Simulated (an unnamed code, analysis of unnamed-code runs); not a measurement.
# Migration in RbIO3 (R3m): V_O hop (3.2 Å), charge 0, part 3 of 4

Aim: the barrier of one jump in RbIO3 (R3m) at charge 0: V_O hop (3.2 Å). The model is a cell of 40 host atoms with 1 O taken out; O is the atom that moves.

unnamed code; plane-wave PAW DFT, PBEsol; nudged elastic band between two relaxed defect structures.

So far: Starting point; Relaxation of the start point, charge 0; Relaxation of the end point, charge 0.

### Step 4. Nudged elastic band, charge 0

3 movable images are laid between the ends on a pair-potential path, which keeps atoms from colliding in the first guess. Each image feels the true force across the path and a spring force along it. The highest image is set to climb to the top of the path.

This step: plane-wave PAW DFT, PBEsol; nudged elastic band between two relaxed defect structures.

q0.neb/input.yaml

```yaml
crystal:
  lattice:
    - [6.3097454, 3.64293324, 5.22176751]
    - [-6.3097454, 3.64293324, 5.22176751]
    - [0.0, -7.28586638, 5.22176758]
  atoms:
    - { symbol: Rb, position: [0.25230078, 0.26133757, 0.25234827] }
    - { symbol: I, position: [0.00379894, -0.00402045, 0.00388822] }
    - { symbol: O, position: [0.01316953, 0.29986906, 0.01327189] }
    - { symbol: O, position: [0.01904867, 0.02539295, 0.29836394] }
    - { symbol: O, position: [0.29831404, 0.02544812, 0.0189727] }
    - { symbol: Rb, position: [0.24811979, 0.26051826, 0.76721699] }
    - { symbol: I, position: [0.0017169, 0.00244135, 0.50133326] }
    - { symbol: O, position: [0.01506207, 0.29274867, 0.52668826] }
    - { symbol: O, position: [0.02098959, 0.0118681, 0.80022566] }
    - { symbol: O, position: [0.29958748, 0.05108773, 0.52146564] }
    - { symbol: Rb, position: [0.26193328, 0.74865141, 0.26197609] }
    - { symbol: I, position: [0.00098114, 0.50461479, 0.00106583] }
    - { symbol: O, position: [0.02660328, 0.7936404, 0.02663848] }
    - { symbol: O, position: [0.01833453, 0.50906972, 0.29831317] }
    - { symbol: O, position: [0.29832122, 0.5089087, 0.0182175] }
    - { symbol: Rb, position: [0.26448924, 0.75213454, 0.74893217] }
    - { symbol: I, position: [0.00234656, 0.49588538, 0.50245566] }
    - { symbol: O, position: [0.02153426, 0.79869356, 0.51319438] }
    - { symbol: O, position: [0.01919251, 0.52512231, 0.79792203] }
    - { symbol: O, position: [0.28936458, 0.50663563, 0.51946566] }
    - { symbol: Rb, position: [0.76721606, 0.26048998, 0.24821049] }
    - { symbol: I, position: [0.50128241, 0.00242225, 0.00173343] }
    - { symbol: O, position: [0.52679449, 0.2926943, 0.01505099] }
    - { symbol: O, position: [0.52128684, 0.05105216, 0.29966767] }
    - { symbol: O, position: [0.80014104, 0.01182875, 0.02118678] }
    - { symbol: Rb, position: [0.768756, 0.25495484, 0.7688068] }
    - { symbol: I, position: [0.50184397, 0.02211835, 0.50193528] }
    - { symbol: O, position: [0.52098117, 0.02082844, 0.798072] }
    - { symbol: O, position: [0.79804608, 0.02083004, 0.52092324] }
    - { symbol: Rb, position: [0.74885507, 0.75213101, 0.2646283] }
    - { symbol: I, position: [0.50246524, 0.49581652, 0.00233063] }
    - { symbol: O, position: [0.51306121, 0.79867092, 0.02152026] }
    - { symbol: O, position: [0.51924831, 0.50647031, 0.28945519] }
    - { symbol: O, position: [0.79784598, 0.52515219, 0.01938394] }
    - { symbol: Rb, position: [0.74883964, 0.75405257, 0.74884427] }
    - { symbol: I, position: [0.49966121, 0.48655723, 0.49975814] }
    - { symbol: O, position: [0.51200077, 0.81987729, 0.51210322] }
    - { symbol: O, position: [0.52058539, 0.51512347, 0.79852111] }
    - { symbol: O, position: [0.79852798, 0.51518047, 0.52046339] }
basis:
  ecutwfc: 420
  xc_grid: 2
hamiltonian:
  xc: pbesol
kpoints:
  mp_grid: { grid: [1, 1, 1], shift: [0.25, 0.25, 0.25] }
scf:
  occupations: { method: fixed }
  max_iter: 80
output:
  forces: true
neb:
  images: 3
  f_tol: 0.05
  climbing: true
  initial_path: idpp
  max_iterations: 45
  order_check: false
  final_atoms:
    - { symbol: Rb, position: [0.26118241, 0.26087483, 0.25212188] }
    - { symbol: I, position: [1.017e-05, -0.00039459, 0.00834284] }
[... 3 atom lines left out ...]
    - { symbol: Rb, position: [0.2513695, 0.25095452, 0.76517924] }
[... 13 atom lines left out ...]
    - { symbol: O, position: [0.29881854, 0.5201275, 0.55601108] }
[... 2 atom lines left out ...]
    - { symbol: O, position: [0.51827751, 0.28808402, 0.00922643] }
[... 2 atom lines left out ...]
    - { symbol: Rb, position: [0.76608016, 0.24632192, 0.76414724] }
    - { symbol: I, position: [0.50024324, 0.00039573, 0.50610142] }
    - { symbol: O, position: [0.52650118, 0.01269594, 0.79647411] }
[... 2 atom lines left out ...]
    - { symbol: I, position: [0.49880554, 0.49843026, -0.00982273] }
[... 1 atom line left out ...]
    - { symbol: O, position: [0.51008186, 0.5098638, 0.32358428] }
[... 1 atom line left out ...]
    - { symbol: Rb, position: [0.76751682, 0.76712655, 0.75920611] }
    - { symbol: I, position: [0.50095031, 0.50049697, 0.52591812] }
[... 1 atom line left out ...]
    - { symbol: O, position: [0.52043756, 0.2983287, 0.55565669] }
    - { symbol: O, position: [0.79712472, 0.51971683, 0.52371699] }
```

On the command line:

```console
$ dft run input.yaml --threads 4 --pin off --max-ram 7536MiB --backend cpu --events-out ev --progress --plain --runs-dir out
```

Numbers of over 12 decimals in the logs are rounded to 6 here.

Log:

```text
[...]
Warning: neb: disabling space-group detection — the band's intermediate images generally break the endpoint symmetry, so the full k-mesh is solved, and no spatial operation symmetrises the density, except that a semilocal band can use its path's symmetry [...]
[...]
parallel-image band execution: 3 concurrent image workers
NEB image 0
Crystal: 39 atoms, lattice volume = 720.165 Å³
Basis set: ecut = 420 eV, 14075 PW (Γ), exchange–correlation on 120×120×120 points (8 copies of the dense FFT grid, shifted against one another)
Bands: 212, of which v1, the nominal top of the filled ones, is band 173 counted from 1 (172 counted from 0)
Symmetry: 1 space group operations
k-points: 1
[...]
SCF iter   1: F=—  HF=-98073.276708 eV  |F-HF|=—  |Δ(HF+E_count)|=         —  Δρ=1.28e-2  dr2=9.86e-1  ethr=1.77e-3  ⟨swp⟩=6.0  Hψ=810  notcnv=0  defer=35
[...]
SCF iter  10: F=-98073.030380 eV  HF=-98073.030380 eV  |F-HF|=1.24e-8  |Δ(HF+E_count)|=   1.43e-9  Δρ=2.59e-6  dr2=5.02e-8  ethr=2.89e-11  ⟨swp⟩=4.0  Hψ=695  notcnv=0
SCF 1 converged in 10 iterations: F = -98073.030380 eV  dr2 = 5.02e-8
[...]
NSCF: frozen V_eff on 1 k-points
NEB image 4
SCF iter   1: F=—  HF=-98073.276702 eV  |F-HF|=—  |Δ(HF+E_count)|=         —  Δρ=1.28e-2  dr2=9.85e-1  ethr=1.77e-3  ⟨swp⟩=6.0  Hψ=810  notcnv=0  defer=35
[...]
SCF iter  10: F=-98073.030438 eV  HF=-98073.030438 eV  |F-HF|=1.34e-8  |Δ(HF+E_count)|=  2.91e-11  Δρ=2.55e-6  dr2=4.90e-8  ethr=2.89e-11  ⟨swp⟩=4.0  Hψ=695  notcnv=0
SCF 2 converged in 10 iterations: F = -98073.030438 eV  dr2 = 4.90e-8
[...]
NEB end point (image 0): max|allowed force component| = 1.405e-2 eV/Å (the criterion of neb.relax_end_points is 1.000e-2)
NEB end point (image 4): max|allowed force component| = 1.323e-2 eV/Å (the criterion of neb.relax_end_points is 1.000e-2)
NEB image 1
SCF iter   1: F=—  HF=-98071.591254 eV  |F-HF|=—  |Δ(HF+E_count)|=         —  Δρ=1.42e-2  dr2=1.31e0  ethr=1.77e-3  ⟨swp⟩=5.0  Hψ=808  notcnv=0  defer=35
[...]
SCF iter  11: F=-98071.272936 eV  HF=-98071.272936 eV  |F-HF|=1.90e-8  |Δ(HF+E_count)|=   9.71e-8  Δρ=3.13e-6  dr2=7.38e-8  ethr=2.89e-11  ⟨swp⟩=4.0  Hψ=697  notcnv=0
SCF 3 converged in 11 iterations: F = -98071.272936 eV  dr2 = 7.38e-8
NEB image 2
SCF iter   1: F=—  HF=-98071.214174 eV  |F-HF|=—  |Δ(HF+E_count)|=         —  Δρ=1.38e-2  dr2=1.28e0  ethr=1.77e-3  ⟨swp⟩=5.0  Hψ=808  notcnv=0  defer=36
[...]
SCF iter  11: F=-98070.914049 eV  HF=-98070.914049 eV  |F-HF|=7.06e-8  |Δ(HF+E_count)|=   2.26e-7  Δρ=3.31e-6  dr2=9.45e-8  ethr=2.89e-11  ⟨swp⟩=3.0  Hψ=820  notcnv=0
SCF 4 converged in 11 iterations: F = -98070.914049 eV  dr2 = 9.45e-8
NEB image 3
SCF iter   1: F=—  HF=-98072.567260 eV  |F-HF|=—  |Δ(HF+E_count)|=         —  Δρ=1.30e-2  dr2=1.03e0  ethr=1.77e-3  ⟨swp⟩=6.0  Hψ=809  notcnv=0  defer=35
[...]
SCF iter  10: F=-98072.305320 eV  HF=-98072.305320 eV  |F-HF|=6.90e-8  |Δ(HF+E_count)|=   3.09e-8  Δρ=2.88e-6  dr2=6.67e-8  ethr=2.89e-11  ⟨swp⟩=4.0  Hψ=695  notcnv=0
SCF 5 converged in 10 iterations: F = -98072.305320 eV  dr2 = 6.67e-8
NEB iter   1: max|band force component| = 4.484e0 eV/Å  barrier→ = 2.1163 eV  barrier← = 2.1164 eV  Δτ_max = 0.2000 Å  (52 SCF iters)
NEB image 1
[...]
SCF iter  12: F=-98072.051252 eV  HF=-98072.051252 eV  |F-HF|=1.40e-8  |Δ(HF+E_count)|=   1.89e-8  Δρ=2.12e-6  dr2=3.28e-8  ethr=2.89e-11  ⟨swp⟩=4.0  Hψ=642  notcnv=0
SCF 6 converged in 12 iterations: F = -98072.051252 eV  dr2 = 3.28e-8
NEB image 2
[...]
SCF iter  13: F=-98071.537379 eV  HF=-98071.537379 eV  |F-HF|=1.90e-8  |Δ(HF+E_count)|=   1.25e-8  Δρ=2.12e-6  dr2=3.50e-8  ethr=2.89e-11  ⟨swp⟩=4.0  Hψ=641  notcnv=0
SCF 7 converged in 13 iterations: F = -98071.537379 eV  dr2 = 3.50e-8
NEB image 3
[...]
SCF iter  12: F=-98072.614137 eV  HF=-98072.614137 eV  |F-HF|=1.30e-8  |Δ(HF+E_count)|=   6.55e-8  Δρ=1.10e-6  dr2=1.09e-8  ethr=2.89e-11  ⟨swp⟩=4.0  Hψ=651  notcnv=0
SCF 8 converged in 12 iterations: F = -98072.614137 eV  dr2 = 1.09e-8
NEB iter   2: max|band force component| = 1.478e0 eV/Å  barrier→ = 1.4930 eV  barrier← = 1.4931 eV  Δτ_max = 0.1993 Å  (37 SCF iters)
NEB image 1
[...]
SCF iter  11: F=-98072.441856 eV  HF=-98072.441856 eV  |F-HF|=9.24e-9  |Δ(HF+E_count)|=   2.90e-7  Δρ=3.20e-6  dr2=7.03e-8  ethr=2.89e-11  ⟨swp⟩=4.0  Hψ=694  notcnv=0
SCF 9 converged in 11 iterations: F = -98072.441856 eV  dr2 = 7.03e-8
NEB image 2
[...]
SCF iter  11: F=-98071.855312 eV  HF=-98071.855312 eV  |F-HF|=4.71e-9  |Δ(HF+E_count)|=   1.60e-7  Δρ=2.56e-6  dr2=4.99e-8  ethr=2.89e-11  ⟨swp⟩=4.0  Hψ=665  notcnv=0
SCF 10 converged in 11 iterations: F = -98071.855312 eV  dr2 = 4.99e-8
NEB image 3
[...]
SCF iter  11: F=-98072.763412 eV  HF=-98072.763412 eV  |F-HF|=2.24e-9  |Δ(HF+E_count)|=   5.44e-8  Δρ=2.19e-6  dr2=3.31e-8  ethr=2.89e-11  ⟨swp⟩=4.0  Hψ=653  notcnv=0
SCF 11 converged in 11 iterations: F = -98072.763412 eV  dr2 = 3.31e-8
NEB iter   3: max|band force component| = 1.283e0 eV/Å  barrier→ = 1.1751 eV  barrier← = 1.1751 eV  Δτ_max = 0.2000 Å  (33 SCF iters)
[... from here on, the SCF cycles and remarks between the steps are left out ...]
NEB iter   4: max|band force component| = 7.243e-1 eV/Å  barrier→ = 1.0203 eV  barrier← = 1.0204 eV  Δτ_max = 0.2000 Å  (32 SCF iters)
NEB iter   5: max|band force component| = 1.096e0 eV/Å  barrier→ = 0.9179 eV  barrier← = 0.9180 eV  Δτ_max = 0.1012 Å  (30 SCF iters)
NEB iter   6: max|band force component| = 6.828e-1 eV/Å  barrier→ = 0.8056 eV  barrier← = 0.8057 eV  CI = image 2  Δτ_max = 0.2000 Å  (29 SCF iters)
NEB iter   7: max|band force component| = 1.074e0 eV/Å  barrier→ = 0.8723 eV  barrier← = 0.8723 eV  CI = image 2  Δτ_max = 0.1007 Å  (29 SCF iters)
NEB iter   8: max|band force component| = 1.149e0 eV/Å  barrier→ = 0.8805 eV  barrier← = 0.8805 eV  CI = image 2  Δτ_max = 0.1992 Å  (29 SCF iters)
NEB iter   9: max|band force component| = 1.210e0 eV/Å  barrier→ = 0.8573 eV  barrier← = 0.8574 eV  CI = image 2  Δτ_max = 0.1956 Å  (32 SCF iters)
NEB iter  10: max|band force component| = 1.190e0 eV/Å  barrier→ = 0.7813 eV  barrier← = 0.7813 eV  CI = image 2  Δτ_max = 0.1930 Å  (31 SCF iters)
NEB iter  11: max|band force component| = 1.108e0 eV/Å  barrier→ = 0.7376 eV  barrier← = 0.7377 eV  CI = image 2  Δτ_max = 0.1933 Å  (29 SCF iters)
NEB iter  12: max|band force component| = 1.196e0 eV/Å  barrier→ = 0.7538 eV  barrier← = 0.7539 eV  CI = image 2  Δτ_max = 0.1959 Å  (29 SCF iters)
NEB iter  13: max|band force component| = 9.803e-1 eV/Å  barrier→ = 0.9672 eV  barrier← = 0.9672 eV  CI = image 2  Δτ_max = 0.0999 Å  (30 SCF iters)
NEB iter  14: max|band force component| = 7.576e-1 eV/Å  barrier→ = 1.0130 eV  barrier← = 1.0130 eV  CI = image 2  Δτ_max = 0.1919 Å  (26 SCF iters)
NEB iter  15: max|band force component| = 4.849e-1 eV/Å  barrier→ = 0.9352 eV  barrier← = 0.9353 eV  CI = image 2  Δτ_max = 0.1505 Å  (27 SCF iters)
NEB iter  16: max|band force component| = 3.312e-1 eV/Å  barrier→ = 0.8500 eV  barrier← = 0.8501 eV  CI = image 2  Δτ_max = 0.1741 Å  (27 SCF iters)
NEB iter  17: max|band force component| = 2.367e-1 eV/Å  barrier→ = 0.8019 eV  barrier← = 0.8020 eV  CI = image 2  Δτ_max = 0.0700 Å  (30 SCF iters)
NEB iter  18: max|band force component| = 2.108e-1 eV/Å  barrier→ = 0.7841 eV  barrier← = 0.7841 eV  CI = image 2  Δτ_max = 0.0749 Å  (25 SCF iters)
NEB iter  19: max|band force component| = 1.952e-1 eV/Å  barrier→ = 0.7730 eV  barrier← = 0.7730 eV  CI = image 2  Δτ_max = 0.0606 Å  (26 SCF iters)
NEB iter  20: max|band force component| = 1.191e-1 eV/Å  barrier→ = 0.7641 eV  barrier← = 0.7641 eV  CI = image 2  Δτ_max = 0.0449 Å  (25 SCF iters)
NEB iter  21: max|band force component| = 7.472e-2 eV/Å  barrier→ = 0.7600 eV  barrier← = 0.7601 eV  CI = image 2  Δτ_max = 0.0500 Å  (26 SCF iters)
NEB iter  22: max|band force component| = 6.449e-2 eV/Å  barrier→ = 0.7577 eV  barrier← = 0.7577 eV  CI = image 2  Δτ_max = 0.0363 Å  (26 SCF iters)
NEB iter  23: max|band force component| = 5.612e-2 eV/Å  barrier→ = 0.7556 eV  barrier← = 0.7557 eV  CI = image 2  Δτ_max = 0.0901 Å  (26 SCF iters)
NEB iter  24: max|band force component| = 5.242e-2 eV/Å  barrier→ = 0.7540 eV  barrier← = 0.7541 eV  CI = image 2  Δτ_max = 0.0524 Å  (27 SCF iters)
NEB iter  25: max|band force component| = 5.884e-2 eV/Å  barrier→ = 0.7524 eV  barrier← = 0.7524 eV  CI = image 2  Δτ_max = 0.0262 Å  (25 SCF iters)
NEB iter  26: max|band force component| = 8.937e-2 eV/Å  barrier→ = 0.7514 eV  barrier← = 0.7515 eV  CI = image 2  Δτ_max = 0.0130 Å  (26 SCF iters)
NEB image 1
[...]
SCF iter   7: F=-98072.661838 eV  HF=-98072.661838 eV  |F-HF|=1.49e-8  |Δ(HF+E_count)|=   3.34e-8  Δρ=2.25e-6  dr2=3.43e-8  ethr=2.89e-11  ⟨swp⟩=4.0  Hψ=652  notcnv=0
SCF 81 converged in 7 iterations: F = -98072.661838 eV  dr2 = 3.43e-8
NEB image 2
[...]
SCF iter   7: F=-98072.278920 eV  HF=-98072.278920 eV  |F-HF|=4.99e-8  |Δ(HF+E_count)|=   2.52e-8  Δρ=3.74e-6  dr2=6.79e-8  ethr=2.89e-11  ⟨swp⟩=3.0  Hψ=803  notcnv=0
SCF 82 converged in 7 iterations: F = -98072.278920 eV  dr2 = 6.79e-8
NEB image 3
[...]
SCF iter   8: F=-98072.558239 eV  HF=-98072.558239 eV  |F-HF|=5.25e-8  |Δ(HF+E_count)|=   1.05e-7  Δρ=2.68e-6  dr2=5.53e-8  ethr=2.89e-11  ⟨swp⟩=3.0  Hψ=817  notcnv=0
SCF 83 converged in 8 iterations: F = -98072.558239 eV  dr2 = 5.53e-8
NEB image 1
[...]
NEB image 3
[...]
NEB image 2
[...]
the band table was solved once a step of the walk had ended and its energy, with any forces and stress, was formed, with the checks that follow a solve (1047 applications of the Hamiltonian). They found nothing against the state; [...]
NEB iter  27: max|band force component| = 4.969e-2 eV/Å  barrier→ = 0.7515 eV  barrier← = 0.7515 eV  CI = image 2  Δτ_max = 0.0000 Å  (22 SCF iters)
SCF converged after 7 iterations
Free energy (F): -98072.278920 eV
[...]
Internal energy: -98072.278920 eV  (E = F + TS)
E sigma→0 (E₀):  -98072.278920 eV
Fermi energy:    6.768581 eV
[...]
--- Forces (eV/Å), atoms counted from 1 ---
  atom   1  Rb     0.00103700     0.00010874     0.00086616
  atom   2  I      0.00186868    -0.00034152    -0.00039879
  [... 3 atoms left out ...]
  atom   6  Rb    -0.00174152    -0.00263859    -0.00061958
  [... 13 atoms left out ...]
  atom  20  O      0.00837299     0.00286673     0.00880356
  [... 2 atoms left out ...]
  atom  23  O     -0.00147170     0.00561746    -0.00643391
  [... 2 atoms left out ...]
  atom  26  Rb     0.00198236    -0.00051727     0.00071336
  [... 1 atom left out ...]
  atom  28  O      0.00042091    -0.00275780     0.00023883
  [... 2 atoms left out ...]
  atom  31  I     -0.00058227    -0.01283094     0.03117629
  [... 1 atom left out ...]
  atom  33  O      0.00028757    -0.00666414    -0.00253235
  [... 2 atoms left out ...]
  atom  36  I     -0.02081219    -0.00104387     0.01131905
  [... 1 atom left out ...]
  atom  38  O      0.01076824     0.02002581    -0.03379132
  atom  39  O     -0.00117841     0.00117018     0.00005234
  max |Σ_I F_I| component: 5.34e-5 eV/Å
--- Band table (eV) ---
[...]
this run last wrote the band of iteration 27 to <dir>
--- NEB band (5 images, 27 band iterations, 786 SCF iterations) ---
  forward barrier  = 0.751459 eV
  backward barrier = 0.751518 eV
  climbing image's point = of an order that was not read
  energies are F+E_penalty+E_count in eV, relative to image 0
  image     s (Å)  Δ vs image 0  max|band force component| (eV/Å)
      0    0.0000      0.000000                                 —
      1    1.7237      0.368542                          8.104e-3
  *   2    3.4474      0.751459                          2.864e-2
      3    6.0399      0.472141                          4.969e-2
      4    8.6353     -0.000058                                 —
  climbing-image geometry (image 2):
  cell:  # Å, volume = 720.1647 Å³
    - [6.3097454, 3.64293324, 5.22176751]
    - [-6.3097454, 3.64293324, 5.22176751]
    - [0.0, -7.28586638, 5.22176758]
  atoms:
    - { symbol: Rb, position: [0.254671, 0.257820, 0.251849] }
    - { symbol: I, position: [0.002018, 0.004776, -0.006754] }
    - { symbol: O, position: [0.017500, 0.300296, 0.014376] }
    - { symbol: O, position: [0.017950, 0.020238, 0.292097] }
    - { symbol: O, position: [0.297421, 0.020916, 0.013659] }
    - { symbol: Rb, position: [0.258846, 0.261738, 0.751430] }
    - { symbol: I, position: [0.001366, 0.003800, 0.496078] }
    - { symbol: O, position: [0.016793, 0.300552, 0.509569] }
    - { symbol: O, position: [0.020368, 0.023563, 0.789996] }
    - { symbol: O, position: [0.297625, 0.021393, 0.509816] }
    - { symbol: Rb, position: [0.253243, 0.762732, 0.251398] }
    - { symbol: I, position: [0.000159, 0.503781, -0.005064] }
    - { symbol: O, position: [0.019858, 0.801292, 0.011316] }
    - { symbol: O, position: [0.023504, 0.523723, 0.289615] }
    - { symbol: O, position: [0.293777, 0.522560, 0.015381] }
    - { symbol: Rb, position: [0.258354, 0.756199, 0.751638] }
    - { symbol: I, position: [0.000901, 0.504251, 0.492521] }
    - { symbol: O, position: [0.019902, 0.800416, 0.514060] }
    - { symbol: O, position: [0.011086, 0.519566, 0.790799] }
    - { symbol: O, position: [0.294254, 0.521385, 0.509901] }
    - { symbol: Rb, position: [0.759952, 0.255754, 0.251737] }
    - { symbol: I, position: [0.500928, 0.003435, -0.005283] }
    - { symbol: O, position: [0.519590, 0.296617, 0.016232] }
    - { symbol: O, position: [0.520475, 0.026083, 0.289531] }
    - { symbol: O, position: [0.798515, 0.021975, 0.011680] }
    - { symbol: Rb, position: [0.753879, 0.260913, 0.751376] }
    - { symbol: I, position: [0.501184, 0.003852, 0.492514] }
    - { symbol: O, position: [0.517285, 0.014877, 0.790619] }
    - { symbol: O, position: [0.797849, 0.020934, 0.513726] }
    - { symbol: Rb, position: [0.763317, 0.766563, 0.250758] }
    - { symbol: I, position: [0.500986, 0.503827, -0.000331] }
    - { symbol: O, position: [0.519856, 0.800239, 0.019479] }
    - { symbol: O, position: [0.521246, 0.296781, 0.509834] }
    - { symbol: O, position: [0.797122, 0.523205, 0.020222] }
    - { symbol: Rb, position: [0.754659, 0.757751, 0.750634] }
    - { symbol: I, position: [0.501685, 0.503942, 0.514131] }
    - { symbol: O, position: [0.519062, 0.799671, 0.503517] }
    - { symbol: O, position: [0.519074, 0.521799, 0.755401] }
    - { symbol: O, position: [0.796796, 0.523710, 0.503245] }
```

Wall time 11 min (4 threads of Arm Neoverse V2, shared host); peak memory 2.6 GiB; 32 min of CPU time.

Reading the cycles: dr2 is the Hartree energy of the density residual (eV), the measure of convergence; HF is the Harris–Foulkes estimate of the energy, which meets the free energy F at convergence.

(Continued in part 4 of 4.)

[Logs are printed without paths, hosts, clocks, repeated set-up lines and the standing remarks that a program may print on its own settings, such as how far it seeks lower states.]

[Hosts, paths, dates, database ids (printed as entryN), source tags and the programs' standing remarks are cut or masked in the printed files.]
